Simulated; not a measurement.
# Magnetic state of hypothetical GdCd2N2 from several starts

Wanted: the moments of hypothetical GdCd2N2 and the energy of each order that was tried.

Program: an electronic-structure code. Level of theory: PBEsol with U = 3.6 eV on Gd f; plane-wave spin-polarised DFT, collinear, default PAW files, relaxation of atoms and cell. Results are calculated unless marked as measured.

### 1. Starting point

The structure is trigonal, space group P-3m1 (No. 164). The conventional cell has a = 4.341 Å, b = 4.341 Å, c = 7.239 Å, α = 90.00°, β = 90.00°, γ = 120.00°. Nearest to Gd lie 6 N at 3.17 Å. Cd has 4 N at 2.60 to 2.69 Å nearest. N has 4 Cd at 2.60 to 2.69 Å and 3 Gd at 3.17 Å nearest. invented: EuZn2Sb2 (P-3m1) with Cd for Zn, Gd for Eu, N for Sb. Farther neighbours and most contacts between anions are not listed.

### 2. A first, coarse relaxation

Lattice and positions are set free, within the symmetry that the program keeps.

Contents of input.yaml:

```yaml
crystal:
  lattice:
    - [4.340648, 0.0, 0.0]
    - [-2.170324, 3.759111, 0.0]
    - [0.0, 0.0, 7.238683]
  atoms:
    - { symbol: Gd, position: [0.0, 0.0, 0.0], spin: 7.0 }
    - { symbol: Cd, position: [0.66666667, 0.33333333, 0.36150299] }
    - { symbol: Cd, position: [0.33333333, 0.66666667, 0.63849701] }
    - { symbol: "N", position: [0.66666667, 0.33333333, 0.73257433] }
    - { symbol: "N", position: [0.33333333, 0.66666667, 0.26742567] }
magnetization:
  spin_polarized: true
kpoints:
  mp_grid: { grid: [6, 6, 4] }
hamiltonian:
  xc: pbesol
  hubbard: { sites: [{ species: Gd, l: f, u_eff: 3.6 }] }
scf:
  occupations: { method: fermi_dirac, width: 0.02 }
  lower_state_search: "off"
relax:
  adjacent_minimum: "off"
  f_tol: 0.05
  max_steps: 40
  cell: { stress_tol: 0.5 }
```

Started as:

```bash
> dft run input.yaml --threads 2 --pin off --max-ram 5120MiB --backend cpu --events-out ev --progress --plain --runs-dir out
```

Numbers of over 12 decimals in the logs are rounded to 6 here.

Log:

```text
Gd: projections on atomic orbitals take those of the free atom [Kr 4d10] 4f7 5s2 5p6 5d1 6s2, of charge +0.00 (hamiltonian.pseudopotentials.projection_atoms); the dataset's partial waves leave at most 2.5e-4 of an orbital's norm unspanned inside its sphere
Cd: projections on atomic orbitals take those of the free atom [Ar 3d10] 4s2 4p6 4d10 5s2, of charge +0.00 (hamiltonian.pseudopotentials.projection_atoms); the dataset's partial waves leave at most 1.3e-5 of an orbital's norm unspanned inside its sphere
N: projections on atomic orbitals take those of the free atom [He] 2s2 2p3, of charge +0.00 (hamiltonian.pseudopotentials.projection_atoms); the dataset's partial waves leave at most 9.3e-9 of an orbital's norm unspanned inside its sphere
Engine: dft, aarch64-unknown-linux-gnu
Pseudopotentials: kind: paw
Pseudopotential: Gd, paw, valence charge 18, recommended cutoff 420 eV (normal), Gd.paw
Pseudopotential: Cd, paw, valence charge 20, recommended cutoff 420 eV (normal), Cd.paw
Pseudopotential: N, paw, valence charge 5, recommended cutoff 420 eV (normal), N.paw
Functional definition: PBEsol
  exchange = pbesol_x
  correlation = pbesol_c
Crystal: 5 atoms, lattice volume = 118.113 Å³
Basis set: ecut = 420 eV, 2311 PW (Γ), exchange–correlation on 60×60×100 points (8 copies of the dense FFT grid, shifted against one another)
Bands: 45, of which v1, the nominal top of the filled ones, is band 34 counted from 1 (33 counted from 0)
Symmetry: 12 space group operations
Space group: P-3m1 (ITA 164), of the structure as read, at distance tolerance 4.9e-5 Å
Magnetic group: BNS 164.85 (UNI 1315), of the structure as read, at distance tolerance 4.9e-5 Å
k-points: 24 of 144
Non-local potential: Gd, projectors of the file, l = 0: 3, l = 1: 2, l = 2: 2, l = 3: 3
Non-local potential: Cd, projectors of the file, l = 0: 3, l = 1: 2, l = 2: 2, l = 3: 1
Non-local potential: N, projectors of the file, l = 0: 2, l = 1: 2, l = 2: 1
PAW form: soft (Blöchl's): semilocal exchange-correlation on the pseudo side does not see the compensation charge
PAW frozen core: Gd, regenerated for the run's functional, and the local potential with it (the file was generated under x = pbe(κ = 0.804, μ = 0.219515), c = pbe(β = 0.066725))
PAW frozen core: Cd, regenerated for the run's functional, and the local potential with it (the file was generated under x = pbe(κ = 0.804, μ = 0.219515), c = pbe(β = 0.066725))
PAW frozen core: N, regenerated for the run's functional, and the local potential with it (the file was generated under x = pbe(κ = 0.804, μ = 0.219515), c = pbe(β = 0.066725))
PAW one-centre angular grid: Gd, 590 points (default); XC on 64 Gauss nodes
PAW one-centre angular grid: Cd, 590 points (default); XC on 64 Gauss nodes
PAW one-centre angular grid: N, 110 points (default); XC on 64 Gauss nodes
Initial density: superposition of atomic densities (chi_scale 0.1, normalization cell, long waves kept (reshape's long-wave potential 0.19 eV rms))
Starting moments: Σ|m| = 7 μB on 1 of 5 sites
Initial wavefunctions: pseudopotential atomic-orbital guess
Functional: x = pbesol(κ = 0.804, μ = 0.123457), c = pbesol(β = 0.046)
SCF iter   1: F=—  HF=-26351.648359 eV  |F-HF|=—  |Δ(HF+E_count)|=         —  Δρ=3.40e-1 (↑1.53e-1 ↓3.40e-1)  dr2=3.87e2  dr2_m=1.35e1  M=2.166 μB ∫|m|=2.175 μB  β_m=0.30  ethr=3.10e-3  ⟨swp⟩=5.9  Hψ=7092  notcnv=0
preconditioner: auto → Kerker (q_TF=auto, 2.488 Å⁻¹)  [metal: Δε(μ)=0.009 eV  Ē_g=9.578 eV  σ=0.020 eV  W_gap=0.11  n_scr=34 (ndim 8)  ℏωp=24.2 eV  f_vac=0.025  D(μ)=34.33/eV (n_scr^D=748)]
spin=Collinear: Kerker preconditioning applied to the charge; magnetization (m = ρ↑ − ρ↓) channel mixes plain (no charge-response kernel on spin).
[...]
relax step   6: F+E_penalty+E_count = -26354.81145460 eV  Δ(F+E_penalty+E_count) = -2.188e-1 eV  max|allowed force component| = 3.136e-1 eV/Å  Δτ_max = 0.0420 Å  P = +4.355 GPa  Ω = 74.541 Å³  energy of the carried Pulay correction = +6.085e-2 eV  (8 SCF iters, dr2 threshold 5.00e-7 eV, accepted)
[...]
relax step   8: F+E_penalty+E_count = -26354.89982720 eV  Δ(F+E_penalty+E_count) = -9.006e-3 eV  max|allowed force component| = 2.815e-2 eV/Å  Δτ_max = 0.0262 Å  P = +0.020 GPa  Ω = 77.897 Å³  energy of the carried Pulay correction = +5.520e-2 eV  (8 SCF iters, dr2 threshold 5.00e-7 eV, accepted)
[...]
relax step   9: F+E_penalty+E_count = -26354.88793543 eV  Δ(F+E_penalty+E_count) = +1.189e-2 eV  max|allowed force component| = 2.811e-2 eV/Å  Δτ_max = 0.0000 Å  P = -0.201 GPa  Ω = 77.897 Å³  stress off target by 2.19e-1 GPa  SCF on the basis re-selected at this cell (its energy is not comparable with the rows above)  (6 SCF iters)
basis re-selected at this cell: Δ(F+E_penalty+E_count) = +1.189e-2 eV, ΔP = -0.222 GPa vs the last step (what re-selecting the basis moved, of the pressure what is left beyond the Pulay correction that the steps carried, after the strain that the cell walked since its last selection, with what the two solves' SCF thresholds leave and, on support functions, any second-order correction that the steps lacked; it is no measure of the basis error at this ecutwfc). The dense FFT grid was sized anew with the basis: this SCF ran on 24×24×50 points, the steps before it on 30×30×50, so part of this shift can come from that change (see relax.cell in the input reference). [rest of the remark cut]
SCF converged after 6 iterations
Magnetization: 6.9472 μB (37.4736 up, 30.5264 down)
Absolute magnetization: 7.1584 μB (∫|ρ↑−ρ↓|, with the PAW one-centre terms)
Spin contamination: 0.0721 ħ² per cell (⟨S²⟩ above its minimum at these occupations)
Per-site moments (μB) at R_I (Å): [(6.858618, 0.995593), (0.000768087, 0.971466), (0.000768087, 0.971466), (-0.047060, 0.971466), (-0.047060, 0.971466)]
Free energy (F): -26354.887935 eV
Harris-Foulkes:  -26354.887935 eV  (|F-HF|=1.11e-9)
Internal energy: -26354.886480 eV  (E = F + TS)
E sigma→0 (E₀):  -26354.887207 eV
Entropy (-TS):   -0.001456 eV (-0.291 meV/atom)
Fermi energy:    14.404695 eV
--- Per-component energies (eV) ---
  E_band       = -682.129297
  E_kinetic    = 1673.627566
  E_local      = -7898.015199  (includes V_loc(G=0)·N_el)
  E_nonlocal   = 453.701737
  E_hartree    = 3584.865286
  E_xc         = -703.966643
  E_vxc        = -849.626653  (∫ρ·V_xc dr)
  E_hubbard    = 0.164974  (on-site DFT+U / exact-exchange correction)
  E_vhub       = -12.400088  (the Hubbard potential's part of the band-sum identity)
  E_paw        = -14616.362871  (= ΣΔE_a)
  E_vpaw       = -1219.149924  (= ΣTr[D̂ρ^β])
  E_aug_tail   = 0.000203  (compensation charges beyond the density's cutoff)
  E_ewald      = -8850.302820
  E_core_change = 1.401288  (= ΣΔE_core)
  E_smearing   = -0.001456  (= −TS)
  E_closure    = 0.000000  (closes the sum)
  Σ components = -26354.887935   (vs F -26354.887935, Δ=0.00e0)
--- Forces (eV/Å), atoms counted from 1 ---
  atom   1  Gd     0.00000000     0.00000000     0.00000000
  atom   2  Cd    -0.00000000    -0.00000000    -0.01682350
  atom   3  Cd     0.00000000     0.00000000     0.01682350
  atom   4  N     -0.00000000     0.00000000     0.02810852
  atom   5  N      0.00000000    -0.00000000    -0.02810852
  max |Σ_I F_I| component: 2.31e-17 eV/Å
--- Stress (GPa, compression-positive) ---
       -0.219295       0.000000      -0.000000
        0.000000      -0.219295       0.000000
       -0.000000       0.000000      -0.165588
  P = ⅓ Tr σ = -0.2014 GPa (-2.014 kbar)
Occupation matrices written to <dir>
--- Relaxed structure (8 steps of the walk, 8 accepted, 1 SCFs on fresh bases) ---
  F+E_penalty+E_count = -26354.88793543 eV   max|allowed force component| = 2.811e-2 eV/Å   (the final SCF, on the basis selected at the relaxed cell)
  cell:  # Å, volume = 77.8974 Å³
    - [3.493303, 0, -5.684859144110222e-17]
    - [-1.746651, 3.025289, 2.8424295720551114e-17]
    - [-9.48035768741341e-17, 0, 7.370886]
  atoms:
    - { symbol: Gd, position: [0, 0, 0] }
    - { symbol: Cd, position: [0.666667, 0.333333, 0.344831] }
    - { symbol: Cd, position: [0.333333, 0.666667, 0.655169] }
    - { symbol: N, position: [0.666667, 0.333333, 0.820141] }
    - { symbol: N, position: [0.333333, 0.666667, 0.179859] }
```

The job ended after 66 s (2 threads of Arm Neoverse V2, shared host; peak memory 0.62 GiB; 2.1 min of CPU time).

The steps of the relaxation:

| step | energy less that of the first step (eV) | largest force component (eV/Å) | pressure (GPa) | volume (Å³) |
| --- | --- | --- | --- | --- |
| 1 | 0.0000 | 0.6610 | -18.66 | 118.11 |
| 2 | -1.9947 | 0.9695 | -16.65 | 101.52 |
| 3 | -3.5852 | 1.3434 | -10.67 | 87.16 |
| 4 | -4.5569 | 1.1213 | -2.99 | 78.51 |
| 5 | -5.0465 | 0.5380 | 3.21 | 74.71 |
| 6 | -5.2653 | 0.3136 | 4.36 | 74.54 |
| 7 | -5.3447 | 0.2842 | 0.98 | 77.08 |
| 8 | -5.3537 | 0.0282 | 0.02 | 77.90 |
| 9* | -5.3418 | 0.0281 | -0.20 | 77.90 |

Relaxation steps marked * repeat the geometry before them on a plane-wave basis chosen anew for their cell, so energy and pressure can jump there.

Forces are held to the 12 operations that the run works with; a distortion that breaks them can't arise in this run.

| cell as run | before | after | change |
| --- | --- | --- | --- |
| a (Å) | 4.341 | 3.493 | -19.5 % |
| b (Å) | 4.341 | 3.493 | -19.5 % |
| c (Å) | 7.239 | 7.371 | +1.8 % |
| volume (Å³/atom) | 23.62 | 15.58 | -34.0 % |

The atoms that moved most (Å, as changes of fractional coordinates times the final cell):

| atom | dx | dy | dz | length |
| --- | --- | --- | --- | --- |
| N4 | 0.000 | 0.000 | 0.645 | 0.645 |
| N5 | 0.000 | 0.000 | -0.645 | 0.645 |
| Cd2 | 0.000 | 0.000 | -0.123 | 0.123 |
| Cd3 | 0.000 | 0.000 | 0.123 | 0.123 |

The relaxed structure:

```xyz
5
Lattice="3.4933 0.0000 0.0000 -1.7467 3.0253 0.0000 0.0000 0.0000 7.3709" Properties=species:S:1:pos:R:3 pbc="T T T"
Gd    0.0000    0.0000    0.0000
Cd    1.7467    1.0084    2.5417
Cd    0.0000    2.0169    4.8292
N     1.7467    1.0084    6.0452
N     0.0000    2.0169    1.3257
```

The relaxation ends with a largest force component of 0.028 eV/Å and a pressure of -0.20 GPa.

### 3. Relaxing the structure

This relaxation starts from the cell in which the run before ended, with a plane-wave basis chosen for that cell.

input.yaml, the sections that differ from step 2:

```yaml
crystal:
  lattice:
    - [3.49330271, 0.0, 0.0]
    - [-1.74665135, 3.02528889, 0.0]
    - [0.0, 0.0, 7.37088624]
  atoms:
    - { symbol: Gd, position: [0.0, 0.0, 0.0], spin: 7.0 }
    - { symbol: Cd, position: [0.66666667, 0.33333333, 0.34483119] }
    - { symbol: Cd, position: [0.33333333, 0.66666667, 0.65516881] }
    - { symbol: "N", position: [0.66666667, 0.33333333, 0.82014063] }
    - { symbol: "N", position: [0.33333333, 0.66666667, 0.17985937] }
kpoints:
  mp_grid: { grid: [10, 10, 4] }
relax:
  adjacent_minimum: "off"
  f_tol: 0.01
  max_steps: 60
  cell: {}
# magnetization, hamiltonian, scf: as in step 2
```

Log:

```text
[...]
Crystal: 5 atoms, lattice volume = 77.897 Å³
Basis set: ecut = 420 eV, 1519 PW (Γ), exchange–correlation on 48×48×100 points (8 copies of the dense FFT grid, shifted against one another)
Bands: 45, of which v1, the nominal top of the filled ones, is band 34 counted from 1 (33 counted from 0)
Symmetry: 12 space group operations
[...]
k-points: 50 of 400
[...]
Starting moments: Σ|m| = 7 μB on 1 of 5 sites
[...]
SCF iter   1: F=—  HF=-26353.444636 eV  |F-HF|=—  |Δ(HF+E_count)|=         —  Δρ=1.75e-1 (↑1.64e-1 ↓1.75e-1)  dr2=9.04e0  dr2_m=2.00e1  M=7.075 μB ∫|m|=7.281 μB  β_m=1.00  ethr=3.10e-3  ⟨swp⟩=5.4  Hψ=14568  notcnv=0
[...]
SCF iter  14: F=-26354.894260 eV  HF=-26354.894260 eV  |F-HF|=1.00e-8  |Δ(HF+E_count)|=   1.48e-9  Δρ=2.95e-6 (↑2.95e-6 ↓2.58e-6)  dr2=1.77e-8  dr2_m=4.08e-10  M=6.959 μB ∫|m|=7.152 μB  ethr=1.47e-10  ⟨swp⟩=4.1  Hψ=13819  notcnv=0
SCF 1 converged in 14 iterations: F = -26354.894260 eV  dr2 = 1.77e-8
[...]
relax step   1: F+E_penalty+E_count = -26354.89426043 eV  Δ(F+E_penalty+E_count) = +0.000e0 eV  max|allowed force component| = 3.057e-2 eV/Å  Δτ_max = 0.0000 Å  P = -0.177 GPa  Ω = 77.897 Å³  (14 SCF iters, dr2 threshold 1.00e-7 eV, accepted)
[...]
relax step   2: F+E_penalty+E_count = -26354.89428671 eV  Δ(F+E_penalty+E_count) = -2.627e-5 eV  max|allowed force component| = 3.327e-2 eV/Å  Δτ_max = 0.0074 Å  P = +0.158 GPa  Ω = 77.821 Å³  energy of the carried Pulay correction = +1.251e-4 eV  (6 SCF iters, dr2 threshold 9.00e-8 eV, rejected (line search))
[...]
relax step   4: F+E_penalty+E_count = -26354.89431488 eV  Δ(F+E_penalty+E_count) = +2.048e-4 eV  max|allowed force component| = 3.394e-3 eV/Å  Δτ_max = 0.0000 Å  P = +0.012 GPa  Ω = 77.831 Å³  stress off target by 3.59e-2 GPa  SCF on the basis re-selected at this cell (its energy is not comparable with the rows above)  (4 SCF iters)
[...]
SCF converged after 4 iterations
Magnetization: 6.9570 μB (37.4785 up, 30.5215 down)
Absolute magnetization: 7.1525 μB (∫|ρ↑−ρ↓|, with the PAW one-centre terms)
[...]
Per-site moments (μB) at R_I (Å): [(6.858479, 0.994479), (0.000901054, 0.971420), (0.000901054, 0.971420), (-0.043808, 0.971420), (-0.043808, 0.971420)]
Free energy (F): -26354.894315 eV
[...]
Internal energy: -26354.892812 eV  (E = F + TS)
E sigma→0 (E₀):  -26354.893563 eV
Entropy (-TS):   -0.001503 eV (-0.301 meV/atom)
Fermi energy:    14.423004 eV
[...]
--- Forces (eV/Å), atoms counted from 1 ---
  atom   1  Gd    -0.00000000    -0.00000000     0.00000000
  atom   2  Cd    -0.00000000    -0.00000000    -0.00339399
  atom   3  Cd    -0.00000000     0.00000000     0.00339399
  atom   4  N     -0.00000000     0.00000000    -0.00143169
  atom   5  N      0.00000000    -0.00000000     0.00143169
  max |Σ_I F_I| component: 4.63e-18 eV/Å
--- Stress (GPa, compression-positive) ---
        0.035912      -0.000000      -0.000000
        0.000000       0.035912       0.000000
       -0.000000       0.000000      -0.035398
  P = ⅓ Tr σ = 0.0121 GPa (0.121 kbar)
Occupation matrices written to <dir>
--- Relaxed structure (3 steps of the walk, 2 accepted, 1 SCFs on fresh bases) ---
[...]
cell:  # Å, volume = 77.8306 Å³
    - [3.490589, -2.8845091324289464e-9, 0]
    - [-1.745295, 3.022939, 0]
    - [0, 0, 7.376023]
  atoms:
    - { symbol: Gd, position: [0, 0, 0] }
    - { symbol: Cd, position: [0.666667, 0.333333, 0.344570] }
    - { symbol: Cd, position: [0.333333, 0.666667, 0.655430] }
    - { symbol: N, position: [0.666667, 0.333333, 0.820610] }
    - { symbol: N, position: [0.333333, 0.666667, 0.179390] }
```

Elapsed: 34 s, on 2 threads; peak memory 0.68 GiB; 67 s of CPU time.

Little changed from the start: no atom moved by 0.005 Å and no cell edge by 0.1 %.

(Part 1 of 2 ends here.)

[Logs and program files are shortened in this print: banners, set-up blocks, solver, clock and traceback lines can be left out without a mark of their own.]

[Logs are printed without paths, hosts, clocks, repeated set-up lines and the standing remarks that a program may print on its own settings, such as how far it seeks lower states.]

[Hosts, paths, dates, database ids (printed as entryN), source tags and the programs' standing remarks are cut or masked in the printed files.]

[Where a cell is said to come from a database of computed structures, the database is the Materials Project.]
